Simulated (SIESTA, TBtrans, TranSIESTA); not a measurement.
# 1,2-ethanediamine between two Au chains (relaxed at zero bias, lead layers held): electron transport

The experiment to be met: break-junction conductances of alkanediamines with 2 to 8 carbon atoms on gold decay with β = 0.91 ± 0.03 per methylene group (Single-molecule circuits with well-defined molecular conductance (2006), arXiv cond-mat/0603281). A study of how the conductance of 1,2-ethanediamine between two Au chains (relaxed at zero bias, lead layers held) changes with the level of theory. The current runs along the third cell vector; the first and last atoms are layers of the leads.

Calculated with SIESTA 5.4.2, TranSIESTA 5.4.2 and TBtrans 5.4.2; PBE, numerical atomic orbitals (DZP), PseudoDojo norm-conserving files converted to PSML; other levels are named step by step, in the first sound run; inputs show where later runs differ.

## 1. Set-up

The cell holds 22 atoms: 10 Au, 2 N, 8 H and 2 C. Cell: a = 9.000 Å, b = 9.000 Å, c = 30.940 Å, α = 90.0°, β = 90.0°, γ = 90.0°. Regions: left electrode layer, 3 atoms (3 Au); scattering region, 16 atoms (4 Au, 2 N, 8 H and 2 C); right electrode layer, 3 atoms (3 Au). Vacuum lies along a and b. The structure's axis is c.

## 2. Relaxation with the leads held

The cell was put together by a script, and a conductance hangs on how the channel binds, so the channel relaxes first, in a cell of fixed length. The input lists the atoms that are held; the electrode layers are among them, since they must match the electrode run.

Contents of RELAX.fdf:

```
SystemLabel RELAX
NumberOfAtoms 22
NumberOfSpecies 4
%block ChemicalSpeciesLabel
  1 79 Au
  2 7 N
  3 1 H
  4 6 C
%endblock ChemicalSpeciesLabel
LatticeConstant 1.0 Ang
%block LatticeVectors
  9.000000 0.000000 0.000000
  0.000000 9.000000 0.000000
  0.000000 0.000000 30.940187
%endblock LatticeVectors
AtomicCoordinatesFormat Ang
%block AtomicCoordinatesAndAtomicSpecies
  4.500000 4.500000 1.300000 1
  4.500000 4.500000 3.900000 1
  4.500000 4.500000 6.500000 1
  4.500000 4.500000 9.100000 1
  4.500000 4.500000 11.700000 1
  3.993074 4.499999 13.645026 2
  3.379484 5.313598 13.686801 3
  3.379494 3.686391 13.686806 3
  5.532645 5.381606 14.745166 3
  5.532650 3.618415 14.745176 3
  4.884276 4.500009 14.803012 4
  4.115730 4.500017 16.137175 4
  3.467346 3.618431 16.195015 3
  3.467371 5.381620 16.195016 3
  5.620511 3.686398 17.253381 3
  5.620516 5.313607 17.253394 3
  5.006929 4.500005 17.295162 2
  4.500000 4.500000 19.240187 1
  4.500000 4.500000 21.840187 1
  4.500000 4.500000 24.440187 1
  4.500000 4.500000 27.040187 1
  4.500000 4.500000 29.640187 1
%endblock AtomicCoordinatesAndAtomicSpecies
XC.Functional GGA
XC.Authors PBE
PAO.BasisSize DZP
PAO.EnergyShift 0.01 Ry
PAO.SplitNorm 0.15
Mesh.Cutoff 300 Ry
ElectronicTemperature 800 K
Spin non-polarized
MaxSCFIterations 100
SCF.MustConverge false
SCF.DM.Tolerance 0.0002
SCF.H.Tolerance 0.002 eV
SCF.Mixer.Method Pulay
SCF.Mixer.Weight 0.1
SCF.Mixer.History 10
WriteMullikenPop 1
%block kgrid.MonkhorstPack
  1 0 0 0.0
  0 1 0 0.0
  0 0 3 0.0
%endblock kgrid.MonkhorstPack
MD.TypeOfRun Broyden
MD.Steps 40
MD.MaxForceTol 0.05 eV/Ang
MD.MaxDispl 0.15 Ang
Geometry.Must.Converge false
WriteForces true
WriteMDXmol true
%block Geometry.Constraints
  atom [1 -- 3]
  atom [20 -- 22]
%endblock Geometry.Constraints
```

Launch:

```sh
$ OMP_NUM_THREADS=1 mpirun -n 4 siesta RELAX.fdf > relax.out
```

Output:

```text
[set-up: chosen lines alone; mixer, timer, moment and ruler lines and repeats of a warning are left out throughout]
                           *  WELCOME TO SIESTA  *
reinit: Reading from file RELAX.fdf
reinit: System Label: RELAX
Semicore shell(s) with  8 electrons included in the valence for Au
%block PAO.Basis                 # Define Basis set
# WARNING: This information might be incomplete!
Au                    5                    # Species label, number of l-shells
 n=5   0   1                         # n, l, Nzeta
   2.437
   1.000
 n=6   0   2                         # n, l, Nzeta
   6.130      4.444
   1.000      1.000
 n=5   1   1                         # n, l, Nzeta
   2.867
   1.000
 n=6   1   1                         # n, l, Nzeta
   6.130
   1.000
 n=5   2   2                         # n, l, Nzeta
   4.668      3.122
   1.000      1.000
N                     2                    # Species label, number of l-shells
 n=2   0   2                         # n, l, Nzeta
   3.944      2.617
   1.000      1.000
 n=2   1   2 P   1                   # n, l, Nzeta, Polarization, NzetaPol
   4.781      3.167
   1.000      1.000
H                     1                    # Species label, number of l-shells
 n=1   0   2 P   1                   # n, l, Nzeta, Polarization, NzetaPol
   5.233      3.529
   1.000      1.000
C                     2                    # Species label, number of l-shells
 n=2   0   2                         # n, l, Nzeta
   4.484      3.048
   1.000      1.000
 n=2   1   2 P   1                   # n, l, Nzeta, Polarization, NzetaPol
   5.436      3.692
   1.000      1.000
%endblock PAO.Basis
siesta: System type = chain
initatomlists: Number of atoms, orbitals, and projectors:     22   282   322
redata: Spin configuration                          = none
redata: Mesh Cutoff                                 =   300.0000 Ry
redata: Max. number of SCF Iter                     =      100
Total number of electrons:   216.000000
siesta: k-grid: Number of k-points = 2
  [ 1 -- 3 ]
  [ 20 -- 22 ]
                        Begin Broyden opt. move =      0
Attempting to read DM from file... Failed...
InitMesh: MESH = 96 x 96 x 324 = 2985984
InitMesh: Mesh cutoff (required, used) =   300.000   303.072 Ry
[...]
iscf     Eharris(eV)        E_KS(eV)     FreeEng(eV)     dDmax    Ef(eV) dHmax(eV)
   scf:    1   -41144.103000   -41251.085176   -41251.256889  2.906051 -1.232331 21.374741
   scf:    2   -41297.121128   -41279.885322   -41280.197173  0.643279 -2.325160 17.895670
   scf:    3   -41296.596789   -41293.428065   -41293.649672  0.451838 -2.799049 14.478360
   scf:    4   -41312.512879   -41307.681233   -41307.887515  1.115554 -4.197981  2.446131
   scf:    5   -41308.713543   -41308.304153   -41308.435802  0.204563 -4.335738  1.492819
   scf:    6   -41308.606113   -41308.511288   -41308.654001  0.077602 -4.290221  0.465454
   scf:    7   -41308.540584   -41308.527488   -41308.678944  0.020608 -4.259330  0.253042
   scf:    8   -41308.531852   -41308.535304   -41308.697836  0.037815 -4.209616  0.189809
   scf:    9   -41308.539903   -41308.538754   -41308.701256  0.013564 -4.210705  0.103267
   scf:   10   -41308.533399   -41308.537504   -41308.699452  0.015999 -4.213427  0.232642
   scf:   11   -41308.542323   -41308.540865   -41308.702190  0.009152 -4.213559  0.040895
   scf:   12   -41308.538946   -41308.539941   -41308.702322  0.002160 -4.212304  0.052948
[... 130 or more further cycles, with the geometry moves between them ...]
   scf:    6   -41309.018524   -41309.018112   -41309.195387  0.001604 -4.310272  0.023220
   scf:    7   -41309.018412   -41309.018266   -41309.195414  0.000722 -4.310361  0.010135
   scf:    8   -41309.018667   -41309.018469   -41309.195425  0.000515 -4.310590  0.001806
   scf:    9   -41309.018432   -41309.018451   -41309.195426  0.000195 -4.310570  0.001751
SCF Convergence by DM+H criterion
max |DM_out - DM_in|         :     0.0001950387
max |H_out - H_in|      (eV) :     0.0017507165
SCF cycle converged after 9 iterations
[...]
siesta: E_KS(eV) =           -41309.0185
[...]
Max    0.059597    constrained
[...]
Begin Broyden opt. move =     18
[...]
InitMesh: MESH = 96 x 96 x 324 = 2985984
InitMesh: Mesh cutoff (required, used) =   300.000   303.072 Ry
[...]
iscf     Eharris(eV)        E_KS(eV)     FreeEng(eV)     dDmax    Ef(eV) dHmax(eV)
   scf:    1   -41309.019599   -41309.021880   -41309.198346  0.013140 -4.316476  0.093941
   scf:    2   -41308.881814   -41308.975478   -41309.154981  0.054691 -4.306156  0.969420
   scf:    3   -41309.024138   -41309.021668   -41309.198767  0.053174 -4.314873  0.047150
   scf:    4   -41309.020607   -41309.021181   -41309.198866  0.002281 -4.313730  0.018107
   scf:    5   -41309.021345   -41309.021268   -41309.198883  0.000679 -4.313789  0.006615
   scf:    6   -41309.021095   -41309.021183   -41309.198895  0.000488 -4.313588  0.003560
   scf:    7   -41309.021221   -41309.021203   -41309.198901  0.000286 -4.313557  0.001937
   scf:    8   -41309.021198   -41309.021201   -41309.198901  0.000085 -4.313544  0.001226
SCF Convergence by DM+H criterion
max |DM_out - DM_in|         :     0.0000854716
max |H_out - H_in|      (eV) :     0.0012264886
SCF cycle converged after 8 iterations
[...]
siesta: E_KS(eV) =           -41309.0212
[...]
Max    0.049124    constrained
[...]
outcoor: Relaxed atomic coordinates (Ang):
[...]
siesta: Final energy (eV):
siesta:  Band Struct. =   -6719.717002
siesta:       Kinetic =   12375.259224
siesta:       Hartree =   30508.346818
siesta:         Edftu =       0.000000
siesta:       Eso     =       0.000000
siesta:    Ext. field =       0.000000
siesta:         Exch. =   -7016.979404
siesta:         Corr. =    -430.028248
siesta:     Bulk bias =       0.000000
siesta:   Exch.-corr. =   -7447.007653
siesta:  Ion-electron =  -74616.765685
siesta:       Ion-ion =   -2128.853905
siesta:       Ekinion =       0.000000
siesta: D3 dispersion =       0.000000
siesta:         Total =  -41309.021201
siesta:         Fermi =      -4.313544
siesta: Atomic forces (eV/Ang):
siesta:      1   -0.015127   -0.000002   -0.110762
siesta:      2    0.011594    0.000002    0.137815
siesta:      3    0.067078    0.000007   -0.580064
siesta:      4   -0.001768   -0.000009    0.025171
siesta:      5   -0.035960   -0.000013    0.026427
siesta:      6   -0.049124   -0.000661   -0.016981
siesta:      7   -0.045699   -0.004965   -0.001734
siesta:      8   -0.045343    0.005535   -0.001826
siesta:      9   -0.022236    0.016267   -0.029840
siesta:     10   -0.022023   -0.016667   -0.029867
siesta:     11   -0.007072    0.000648   -0.022807
siesta:     12    0.009058   -0.001074    0.023344
siesta:     13    0.021905   -0.016214    0.030304
siesta:     14    0.021532    0.016952    0.030383
siesta:     15    0.047901    0.002434    0.001798
siesta:     16    0.047260   -0.003446    0.001966
siesta:     17    0.043780    0.001196    0.014954
siesta:     18    0.035393    0.000008   -0.028203
siesta:     19    0.003260   -0.000031   -0.026319
siesta:     20   -0.067919    0.000017    0.582454
siesta:     21   -0.011626    0.000001   -0.137547
siesta:     22    0.015313   -0.000004    0.110837
siesta: ----------------------------------------
siesta:    Tot    0.000176   -0.000018   -0.000498
[...]
WARNING: BASIS_ENTHALPY and BASIS_HARRIS_ENTHALPY files are deprecated. They will be removed in future releases.
[...]
Mulliken Atomic Populations:
Atom #   charge [q] valence [e]  Species
     1    -0.013447   19.013447  Au
     2    -0.007683   19.007683  Au
     3    -0.011862   19.011862  Au
     4    -0.143549   19.143549  Au
     5    -0.035631   19.035631  Au
     6     0.335157    4.664843  N
     7    -0.085888    1.085888  H
     8    -0.085884    1.085884  H
     9    -0.157384    1.157384  H
    10    -0.157385    1.157385  H
    11     0.363587    3.636413  C
    12     0.363637    3.636363  C
    13    -0.157387    1.157387  H
    14    -0.157388    1.157388  H
    15    -0.085914    1.085914  H
    16    -0.085905    1.085905  H
    17     0.335172    4.664828  N
    18    -0.035615   19.035615  Au
    19    -0.143561   19.143561  Au
    20    -0.011932   19.011932  Au
    21    -0.007695   19.007695  Au
    22    -0.013445   19.013445  Au
--------------------
 Total     0.000000
[...]
Job completed
Job completed
```

It took 2.1 min on 4 MPI ranks of Intel Xeon 6975P-C (Granite Rapids), shared host; peak memory 1.2 GiB.

Step by step:

| step | energy less that of the first step (eV) |
| --- | --- |
| 1 | 0.0000 |
| 2 | -0.3338 |
| 3 | -0.3948 |
| 4 | -0.4202 |
| 5 | -0.4426 |
| 6 | -0.4564 |
| 7 | -0.4643 |
| 8 | -0.4717 |
| 9 | -0.4754 |
| 10 | -0.4793 |
| 11 | -0.4796 |
| 12 | -0.4798 |
| 13 | -0.4763 |
| 14 | -0.4756 |
| 15 | -0.4778 |
| 16 | -0.4774 |
| 17 | -0.4765 |
| 18 | -0.4787 |

The atoms that moved most (Å):

| atom | dx | dy | dz | length |
| --- | --- | --- | --- | --- |
| Au18 | -0.086 | 0.000 | 0.121 | 0.148 |
| Au5 | 0.086 | 0.000 | -0.120 | 0.148 |
| H7 | -0.076 | 0.020 | 0.000 | 0.079 |
| H8 | -0.076 | -0.020 | 0.000 | 0.079 |
| H16 | 0.076 | 0.020 | 0.000 | 0.079 |
| H15 | 0.076 | -0.020 | 0.000 | 0.079 |
| N6 | -0.076 | 0.000 | 0.010 | 0.077 |
| N17 | 0.076 | 0.000 | -0.010 | 0.077 |

Final coordinates:

```xyz
22
Lattice="9.0000 0.0000 0.0000 0.0000 9.0000 0.0000 0.0000 0.0000 30.9402" Properties=species:S:1:pos:R:3
Au    4.5000    4.5000    1.3000
Au    4.5000    4.5000    3.9000
Au    4.5000    4.5000    6.5000
Au    4.5549    4.5000    9.0723
Au    4.5860    4.5000   11.5797
N     3.9170    4.5000   13.6554
H     3.3032    5.3339   13.6871
H     3.3032    3.6661   13.6871
H     5.5234    5.3946   14.6922
H     5.5234    3.6054   14.6922
C     4.8605    4.5000   14.7905
C     4.1394    4.5000   16.1500
H     3.4766    3.6054   16.2482
H     3.4766    5.3946   16.2482
H     5.6967    3.6662   17.2535
H     5.6967    5.3338   17.2535
N     5.0830    4.5000   17.2852
Au    4.4139    4.5000   19.3609
Au    4.4457    4.5000   21.8682
Au    4.5000    4.5000   24.4402
Au    4.5000    4.5000   27.0402
Au    4.5000    4.5000   29.6402
```

Numbers from this step:

```
free energy                            : -41309.1989 eV
Fermi energy                           : -4.314 eV
orbitals                               : 282
largest force component on a free atom : 0.04912 eV/Å
geometry steps                         : 19
```

The path lists 18 of the run's 19 geometries; the energy of the last one is missing from the table. From the first geometry to the last the energy changes by -0.481 eV.

## 3. Bulk run of the lead

This step: PBE, numerical atomic orbitals (DZP), PseudoDojo norm-conserving files converted to PSML; periodic bulk run (SIESTA 5.4.2).

System of this step: principal layer of the lead. The cell holds 3 atoms: 3 Au. Cell: a = 9.000 Å, b = 9.000 Å, c = 7.800 Å, α = 90.0°, β = 90.0°, γ = 90.0°. Vacuum lies along a and b. The structure's axis is c.

The half-infinite leads enter through self-energies, which come from the Hamiltonian of one bulk principal layer. This run also gives the lead's Fermi level, to which the junction is matched.

Contents of ELEC.fdf:

```
SystemLabel ELEC
NumberOfAtoms 3
NumberOfSpecies 4
%block ChemicalSpeciesLabel
  1 79 Au
  2 7 N
  3 1 H
  4 6 C
%endblock ChemicalSpeciesLabel
LatticeConstant 1.0 Ang
%block LatticeVectors
  9.000000 0.000000 0.000000
  0.000000 9.000000 0.000000
  0.000000 0.000000 7.800000
%endblock LatticeVectors
AtomicCoordinatesFormat Ang
%block AtomicCoordinatesAndAtomicSpecies
  4.500000 4.500000 1.300000 1
  4.500000 4.500000 3.900000 1
  4.500000 4.500000 6.500000 1
%endblock AtomicCoordinatesAndAtomicSpecies
XC.Functional GGA
XC.Authors PBE
PAO.BasisSize DZP
PAO.EnergyShift 0.01 Ry
PAO.SplitNorm 0.15
Mesh.Cutoff 300 Ry
ElectronicTemperature 300 K
Spin non-polarized
MaxSCFIterations 200
SCF.MustConverge true
SCF.DM.Tolerance 0.0001
SCF.H.Tolerance 0.001 eV
SCF.Mixer.Method Pulay
SCF.Mixer.Weight 0.1
SCF.Mixer.History 10
WriteMullikenPop 1
%block kgrid.MonkhorstPack
  1 0 0 0.0
  0 1 0 0.0
  0 0 40 0.0
%endblock kgrid.MonkhorstPack
Diag.ParallelOverK true
TS.HS.Save true
```

Launch:

```sh
$ OMP_NUM_THREADS=1 mpirun -n 4 siesta ELEC.fdf > dzp.lead.out
```

Output:

```text
[set-up: chosen lines alone; mixer, timer, moment and ruler lines and repeats of a warning are left out throughout]
                           *  WELCOME TO SIESTA  *
reinit: Reading from file ELEC.fdf
reinit: System Label: ELEC
Semicore shell(s) with  8 electrons included in the valence for Au
%block PAO.Basis                 # Define Basis set
# WARNING: This information might be incomplete!
Au                    5                    # Species label, number of l-shells
 n=5   0   1                         # n, l, Nzeta
   2.437
   1.000
 n=6   0   2                         # n, l, Nzeta
   6.130      4.444
   1.000      1.000
 n=5   1   1                         # n, l, Nzeta
   2.867
   1.000
 n=6   1   1                         # n, l, Nzeta
   6.130
   1.000
 n=5   2   2                         # n, l, Nzeta
   4.668      3.122
   1.000      1.000
N                     2                    # Species label, number of l-shells
 n=2   0   2                         # n, l, Nzeta
   3.944      2.617
   1.000      1.000
 n=2   1   2 P   1                   # n, l, Nzeta, Polarization, NzetaPol
   4.781      3.167
   1.000      1.000
H                     1                    # Species label, number of l-shells
 n=1   0   2 P   1                   # n, l, Nzeta, Polarization, NzetaPol
   5.233      3.529
   1.000      1.000
C                     2                    # Species label, number of l-shells
 n=2   0   2                         # n, l, Nzeta
   4.484      3.048
   1.000      1.000
 n=2   1   2 P   1                   # n, l, Nzeta, Polarization, NzetaPol
   5.436      3.692
   1.000      1.000
%endblock PAO.Basis
siesta: System type = chain
initatomlists: Number of atoms, orbitals, and projectors:      3    57    75
redata: Spin configuration                          = none
redata: Mesh Cutoff                                 =   300.0000 Ry
redata: Max. number of SCF Iter                     =      200
Total number of electrons:    57.000000
siesta: k-grid: Number of k-points = 21
Attempting to read DM from file... Failed...
InitMesh: MESH = 96 x 96 x 90 = 829440
InitMesh: Mesh cutoff (required, used) =   300.000   314.456 Ry
[...]
iscf     Eharris(eV)        E_KS(eV)     FreeEng(eV)     dDmax    Ef(eV) dHmax(eV)
   scf:    1   -12036.651964   -12069.793322   -12069.800829  2.848698 -1.172447 18.650198
   scf:    2   -12085.591232   -12078.174065   -12078.185500  0.502005 -2.370874 13.210020
   scf:    3   -12088.149033   -12086.633896   -12086.642522  1.531197 -5.346109  0.903008
   scf:    4   -12086.679911   -12086.687091   -12086.702963  0.134596 -5.117429  0.356707
   scf:    5   -12086.693511   -12086.691547   -12086.706920  0.034864 -5.230341  0.045730
   scf:    6   -12086.691497   -12086.691522   -12086.706924  0.000491 -5.233473  0.051174
   scf:    7   -12086.691103   -12086.691398   -12086.707091  0.008852 -5.222882  0.012846
   scf:    8   -12086.691464   -12086.691432   -12086.707098  0.001050 -5.224969  0.005352
mix: Pulay -- inversion failed, > SVD [rank/size] 4 / 7
   scf:    9   -12086.691456   -12086.691444   -12086.707100  0.000310 -5.225494  0.002673
   scf:   10   -12086.691446   -12086.691445   -12086.707100  0.000037 -5.225559  0.002410
   scf:   11   -12086.691448   -12086.691447   -12086.707100  0.000043 -5.225630  0.002093
   scf:   12   -12086.691455   -12086.691451   -12086.707100  0.000134 -5.225811  0.001113
   scf:   13   -12086.691459   -12086.691455   -12086.707100  0.000148 -5.226106  0.000018
   scf:   14   -12086.691455   -12086.691455   -12086.707100  0.000002 -5.226103  0.000007
SCF Convergence by DM+H criterion
max |DM_out - DM_in|         :     0.0000015187
max |H_out - H_in|      (eV) :     0.0000069673
SCF cycle converged after 14 iterations
[...]
siesta: E_KS(eV) =           -12086.6915
[...]
Max    0.000000    constrained
[...]
siesta: Final energy (eV):
siesta:  Band Struct. =   -1935.835544
siesta:       Kinetic =    3495.393377
siesta:       Hartree =    8542.808916
siesta:         Edftu =       0.000000
siesta:       Eso     =       0.000000
siesta:    Ext. field =       0.000000
siesta:         Exch. =   -2005.524824
siesta:         Corr. =    -120.420155
siesta:     Bulk bias =       0.000000
siesta:   Exch.-corr. =   -2125.944979
siesta:  Ion-electron =  -20992.085600
siesta:       Ion-ion =   -1006.863170
siesta:       Ekinion =       0.000000
siesta: D3 dispersion =       0.000000
siesta:         Total =  -12086.691455
siesta:         Fermi =      -5.226103
[...]
WARNING: BASIS_ENTHALPY and BASIS_HARRIS_ENTHALPY files are deprecated. They will be removed in future releases.
[...]
Mulliken Atomic Populations:
Atom #   charge [q] valence [e]  Species
     1    -0.000000   19.000000  Au
     2    -0.000000   19.000000  Au
     3     0.000000   19.000000  Au
--------------------
 Total     0.000000
[...]
Job completed
Job completed
```

Wall time 4.8 s (4 MPI ranks); peak memory 0.8 GiB.

This step gave:

| Property | Result |
| --- | --- |
| free energy | -12086.7071 eV |
| Fermi energy | -5.226 eV |
| orbitals | 57 |
| largest coupling past the next principal layer | 0 eV |

SIESTA lists orbital radii in bohr. The longest on the lead's atoms, 6.13 bohr, is 3.24 Å, so two such orbitals overlap up to 6.49 Å; the nearest atoms of layers two apart are 10.40 Å apart. The projectors of the pseudopotentials let the Hamiltonian reach a little farther than the overlap.

The open system couples each principal layer to its neighbours alone. The stored Hamiltonian has no element past the next layer.

(Part 1 of 4 ends here.)

[Logs are printed without paths, hosts, clocks, repeated set-up lines and the standing remarks that a program may print on its own settings, such as how far it seeks lower states.]

[Hosts, paths, dates, database ids (printed as entryN), source tags and the programs' standing remarks are cut or masked in the printed files.]

[The hand estimate by Mott's formula is printed only where it lies within 25 % of the full integral.]
